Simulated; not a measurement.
# The vacancy V_F (site 2) in YF3 (Pnma) at charge +1, part 2 of 2

Wanted: the geometry of V_F (site 2) at charge +1 in YF3 (Pnma), and the states that it brings. We take a cell of 64 host atoms with 1 F taken out.

Plane-wave PAW DFT, PBEsol; relaxation and single points of a defect supercell at fixed charge in a uniform background.

So far: Set-up; Relaxation, PBEsol.

### Step 3. Single point on the relaxed structure

Level of this step: plane-wave PAW DFT, PBEsol; single point of a charged defect supercell on the structure relaxed with PBEsol.

Defect states can disperse in a cell of this size, so the energy is taken again at a 2×2×2 shifted mesh, on the relaxed structure. This run also reports how far each state near the gap is spread.

The sampling is now a 2×2×2 shifted mesh.

File qp1.point/input.yaml:

```yaml
crystal:
  checkpoint: "../qp1.relax.run"
  host: checkpoint
total_charge: 1
basis:
  ecutwfc: 420
  xc_grid: 2
hamiltonian:
  xc: pbesol
kpoints:
  mp_grid: { grid: [2, 2, 2], shift: [0.5, 0.5, 0.5] }
scf:
  occupations: { method: fermi_dirac, width: 0.01 }
  max_iter: 100
output:
  forces: true
  eigenvalues: true
  charged_corrections:
    epsilon: [2.82, 2.74, 2.68]
    static_epsilon: [10.04, 9.91, 15.72]
    defect_position: [0.614101, 0.449042, 0.689005]
  eigenstates: { localisation: true }
  populations: true
  band_densities: [{ bands: [v1, v1] }, { bands: [c1, c1] }]
  write_density: true
  write_potential: true
  volumetric_format: npy
checkpoint:
  read: "../qp1.relax.run"
  write: "../qp1.point.run"
  compress: false
  write_wavefunctions: false
  write_every: 100000
```

Command:

```sh
dft run input.yaml --threads 4 --pin off --max-ram 7536MiB --backend cpu --events-out ev --progress --plain --runs-dir out
```

Numbers of over 12 decimals in the logs are rounded to 6 here.

The log of the run:

```text
[...]
crystal.checkpoint: the structure is that of <dir>, a `relax` run, at its step 5: its result, under pbesol at a charge of 1 e; 63 atoms read, 0 with a starting moment; crystal.structure_sha256 for this input is
[...]
Crystal: 63 atoms, lattice volume = 756.720 Å³
Basis set: ecut = 420 eV, 14795 PW (Γ), exchange–correlation on 128×128×120 points (8 copies of the dense FFT grid, shifted against one another)
Bands: 315, of which v1, the nominal top of the filled ones, is band 252 counted from 1 (251 counted from 0)
Symmetry: 1 space group operations
[...]
k-points: 4 of 8 (time reversal used)
[...]
Stability of the state it starts from, as read at its close in the unpolarized treatment: not read negative (Ritz values of 1 − χ₀K, real part plus size of imaginary part, from 1.1 to 1.3, by its mixing steps under no symmetry)
[...]
iter 1 solved again at ethr=2.31e-8 eV; its pass at ethr=3.10e-3 eV (dr2=1.16e-4 eV) is discarded
[...]
SCF iter   3: F=-98481.503419 eV  HF=-98481.503419 eV  |F-HF|=1.23e-8  |Δ(HF+E_count)|=   4.51e-7  Δρ=3.54e-6  dr2=4.00e-8  ethr=1.98e-11  ⟨swp⟩=8.8  Hψ=7241  notcnv=0
SCF 1 converged in 3 iterations: F = -98481.503419 eV  dr2 = 4.00e-8
[...]
SCF converged after 3 iterations
Free energy (F): -98481.503419 eV
[...]
Internal energy: -98481.503419 eV  (E = F + TS)
E sigma→0 (E₀):  -98481.503419 eV
Fermi energy:    8.835250 eV
[...]
--- Forces (eV/Å), atoms counted from 1 ---
  atom   1  Y      0.00189248     0.00122162     0.00074826
  atom   2  Y     -0.00181868    -0.00037554     0.00011861
  [... 19 atoms left out ...]
  atom  22  F      0.00090807     0.00072022    -0.00008491
  [... 5 atoms left out ...]
  atom  28  F     -0.00135806    -0.00073038     0.00100968
  [... 7 atoms left out ...]
  atom  36  Y      0.00372126    -0.00128082    -0.00201389
  atom  37  Y     -0.00377495     0.00565241     0.00080398
  [... 2 atoms left out ...]
  atom  40  Y     -0.00478776     0.00023310     0.00355040
  [... 1 atom left out ...]
  atom  42  F      0.00082232     0.00030735     0.00038829
  [... 4 atoms left out ...]
  atom  47  F      0.00625374    -0.00209227    -0.00195551
  [... 2 atoms left out ...]
  atom  50  F      0.00133664     0.00017363     0.00108481
  atom  51  F     -0.00080720    -0.00137116    -0.00062202
  [... 7 atoms left out ...]
  atom  59  F     -0.00000141     0.00013842    -0.00142692
  [... 4 atoms left out ...]
  max |Σ_I F_I| component: 1.43e-5 eV/Å
[...]
F Makov-Payne    = n/a  (the rows are of the electrons' constant alone; dft place-levels tells what screens the charge)
[...]
--- Band table (eV) ---
[...]
[... further k-points left out ...]
--- Löwdin populations: 63 sites ---
  site symbol       q [e]
     0      Y      9.6091
     1      Y      9.6060
  [... 19 atoms left out ...]
    21      F      7.4575
  [... 5 atoms left out ...]
    27      F      7.4333
  [... 7 atoms left out ...]
    35      Y      9.6057
    36      Y      9.6132
  [... 2 atoms left out ...]
    39      Y      9.5999
  [... 1 atom left out ...]
    41      F      7.4304
  [... 4 atoms left out ...]
    46      F      7.4291
  [... 2 atoms left out ...]
    49      F      7.4492
    50      F      7.4480
  [... 7 atoms left out ...]
    58      F      7.4322
  [... 4 atoms left out ...]
  spilling = 0.002673 (of n_electrons = 504.000000)
--- Band densities, each state counted as filled ---
  window                                       electrons  max residual (eV)  cut levels
  bands: [v1, v1]                               2.000000            9.4e-10           0
  bands: [c1, c1]                               2.000000             4.1e-4           0
```

Elapsed: 60 s, on 4 threads of Arm Neoverse V2, shared host; peak memory 4.2 GiB; 3.9 min of CPU time.

In the SCF lines HF is the Harris–Foulkes energy and dr2 the Hartree energy of the density residual, in eV; the loop may stop once dr2 is under the threshold and the program's other checks hold. Hψ counts applications of the Hamiltonian.

Under PBEsol at a 2×2×2 shifted mesh the largest force component on this structure is 0.01 eV/Å.

From eigenstates.tsv, first k-point; energies on the run's zero. The participation number counts the atoms that a state is spread over, of 63; bands count from 0.

```csv
spin,band,energy (eV),occupation,participation,largest share on,share
both,246,5.333,2.00,32.8,F20,0.06
both,247,5.366,2.00,18.4,F27,0.11
both,248,5.383,2.00,24.1,F56,0.12
both,249,5.405,2.00,25.6,F50,0.09
both,250,5.408,2.00,20.6,F54,0.14
both,251,5.442,2.00,18.8,F21,0.11
both,252,12.205,0.00,10.3,Y40,0.18
both,253,13.320,0.00,11.5,Y37,0.24
both,254,13.448,0.00,26.6,Y35,0.08
both,255,13.496,0.00,23.5,Y38,0.09
both,256,13.526,0.00,27.3,Y34,0.10
```

Under PBEsol at the first k-point of a 2×2×2 shifted mesh, the highest filled state is spread over 19 of 63 atoms, and the lowest empty one, 6.76 eV above it, is spread over 10 of 63 atoms.

Löwdin populations of the atoms near the centre, and their excess over far atoms of the same element, which can also hold differences between inequivalent host sites (the log counts sites from 0):

```csv
atom,distance from the centre (Å),electrons,excess
F47,2.17,7.429,0.004
F22,2.36,7.458,0.033
F28,2.41,7.433,0.008
Y40,2.41,9.600,-0.005
F59,2.41,7.432,0.007
F42,2.42,7.430,0.005
Y36,2.42,9.606,0.001
Y37,2.46,9.613,0.008
```

Smooth density of the highest filled band in the ab plane at fractional z = 0.689, through the centre, with atoms of Y and F within 0.45 Å of it.

Values in units of 1e-2 Å⁻³, 13 rows by 16 columns, each cell a mean:
```
0.7 8.0 7.4 0.7 0.0 0.0 0.0 0.0 0.0 0.0 0.0 0.0 0.0 0.0 0.0 0.0
0.1 0.5 0.9 0.2 0.0 0.0 0.0 0.0 0.0 0.0 0.1 0.1 0.0 0.0 0.0 0.0
0.0 0.0 0.0 0.0 0.0 0.0 0.0 0.0 0.0 0.0 0.0 0.0 0.0 0.0 0.0 0.0
0.0 0.3 1.1 0.2 0.0 0.0 0.0 0.0 0.0 0.0 0.0 0.1 0.2 0.1 0.0 0.0
0.3 3.2 4.5 0.5 0.0 0.0 0.0 0.0 0.0 0.0 0.0 0.1 2.4 0.8 0.0 0.0
0.2 1.9 0.7 0.0 0.0 0.1 0.3 0.1 0.0 0.0 0.0 0.0 0.5 0.5 0.0 0.0
0.0 0.0 0.0 0.0 0.0 0.0 0.1 0.1 0.0 0.0 0.0 0.0 0.0 0.0 0.0 0.0
0.0 0.0 0.1 0.1 0.0 0.0 0.0 0.0 0.0 0.0 0.0 0.0 0.0 0.0 0.1 0.0
0.0 0.0 0.0 0.0 0.0 0.0 0.0 0.0 0.0 0.0 0.0 0.0 0.0 0.1 0.0 0.0
0.0 0.0 0.0 0.0 0.0 0.0 0.0 0.0 0.0 0.1 0.2 0.0 0.0 0.0 0.0 0.0
0.0 0.0 0.0 0.1 1.2 0.8 0.0 0.0 0.2 1.6 4.1 0.4 0.0 0.0 0.0 0.0
0.0 0.0 0.0 0.0 1.5 1.0 0.0 0.0 0.8 6.3 2.0 0.2 0.0 0.1 0.1 0.0
0.2 0.5 0.3 0.1 0.1 0.1 0.0 0.0 0.1 0.4 0.2 0.0 0.0 0.1 0.1 0.0
```
Columns run along a (9.3 Å), rows up along b (9.3 Å). Atoms in or near the plane, at fractional coordinates: Y at (0.06, 0.19), Y at (0.56, 0.71), F at (0.30, 0.13), F at (0.79, 0.63), F at (0.12, 0.63), F at (0.61, 0.14), F at (0.11, 0.95).

Smooth density of the lowest empty band in the ab plane at fractional z = 0.689, through the centre, with atoms of Y and F within 0.45 Å of it.

Ten steps, logarithmic in the rise over the least value, from '0' (0.00 Å⁻³) to '9' (0.13 Å⁻³), each cell a mean:
```
00010000000000000000000000
00000000000000000000000000
00000000000013320000000110
00000000000145641000000111
00000000000157851110000000
00000000000037755531022220
00000000001345688741134321
00000000001355566532465321
00010000000124897425774210
00000000000036999745851000
00000000000147899874432100
00000000000157899987411210
00000000000357899998621210
00000000110468899998731210
00000001232479998888630100
00000001344489988776520000
00000000245368877665410000
00000000035435655443210000
11000000013421121111100001
10000001101220036300000001
01110013200000146410000000
00100000000000143000000000
00000000000000121000000000
00000000000000000000000000
```
Columns run along a (9.3 Å), rows up along b (9.3 Å). Atoms in or near the plane, at fractional coordinates: Y at (0.06, 0.19), Y at (0.56, 0.71), F at (0.30, 0.13), F at (0.79, 0.63), F at (0.12, 0.63), F at (0.61, 0.14), F at (0.11, 0.95).

Electrostatic potential energy in the ab plane at fractional z = 0.689, through the centre, with atoms of Y and F within 0.45 Å of it. With pseudopotentials it is smooth inside the atoms' cores, unlike the true potential.

Ten even steps from '0' (-37 eV) to '9' (14 eV), each cell a mean:
```
95003998899999999999999999
95103998899999999999999888
88657999999999999999998767
68999999999988889999987534
68999999999876557899987423
68999999999851004789998645
88889999999730001689898877
97325999999840001686348988
96102899999874114783005999
98424999999987667885116999
99989999999998888998679999
99999999999999999999999999
99999999999999999999889999
99999999999899999999888999
99999999987778899999998899
98999999875567899999999999
76789999874347899999999988
31258999875457899999999986
00026898887778888999999974
00016852268889722699999973
10037830049999500399999986
64568961159999832599999998
88889998899999998999999999
98558999999999999999999999
```
Columns run along a (9.3 Å; values clipped at the 3rd and 97th percentile), rows up along b (9.3 Å). Atoms in or near the plane, at fractional coordinates: Y at (0.06, 0.19), Y at (0.56, 0.71), F at (0.30, 0.13), F at (0.79, 0.63), F at (0.12, 0.63), F at (0.61, 0.14), F at (0.11, 0.95).

From the caveats of place-levels on the PBEsol run of this state at a 2×2×2 shifted mesh, each cut to its opening words:

- charge +1: its displacements don't fall off away from the defect: farther atoms stand 0.031 Å off the host's places

### Step 4. What came out

```yaml
charge: +1
total_moment: none, the run has no spin polarisation
energy_gained_in_the_first_finished_relaxation_of_this_state_as_set_up: 1.75 eV, from the randomly displaced start
largest_displacement_from_the_ideal_sites: 0.33 Å
atoms_nearest_to_the_centre: F 2.17, F 2.36, F 2.41, Y 2.41, F 2.41, F 2.42, Y 2.42, Y 2.46 Å
correction_by_place_levels_image_charge_and_alignment_pbesol: 0.06 eV
highest_filled_state_at_the_first_k_point: spread over 19 of 63 atoms
lowest_empty_state_at_the_first_k_point: 6.76 eV above it, spread over 10 of 63 atoms
```

What this shows: At charge +1 the cell relaxes by 1.75 eV from its start (a figure that depends in part on that start) in its first finished relaxation; after the last one (PBEsol) atoms stand up to 0.33 Å from the ideal sites; at the first k-point the highest filled state is spread over 19 of 63 atoms and the lowest empty one lies 6.76 eV above it. place-levels (PBEsol) holds charge +1 at 0 μB, and puts (+1/0) at 5.76 eV above the valence top, with a gap of 7.89 eV. The energy fell by 1.751 eV from the randomly displaced start; against the sites as typed, F47 ends farthest off, by 0.33 Å, once the mean shift is taken out. Against a neutral run at the same places, place-levels reads the difference in charge as narrow (1.21 Å where it is widest against the cell, wide from 1.61 Å); the carrier so read can be that of either run. Keep in mind: the images are only 8.7 Å apart; PBEsol makes the gap too small and tends to spread out bound carriers.

[Logs are printed without paths, hosts, clocks, repeated set-up lines and the standing remarks that a program may print on its own settings, such as how far it seeks lower states.]

[Hosts, paths, dates, database ids (printed as entryN), source tags and the programs' standing remarks are cut or masked in the printed files.]

[A defect's name tells the site on which it was built; relaxed atoms can leave that site.]

[For some hosts the program warned that the k-mesh of the response run may be too coarse for force constants and the static dielectric constant; such warnings are not shown here.]
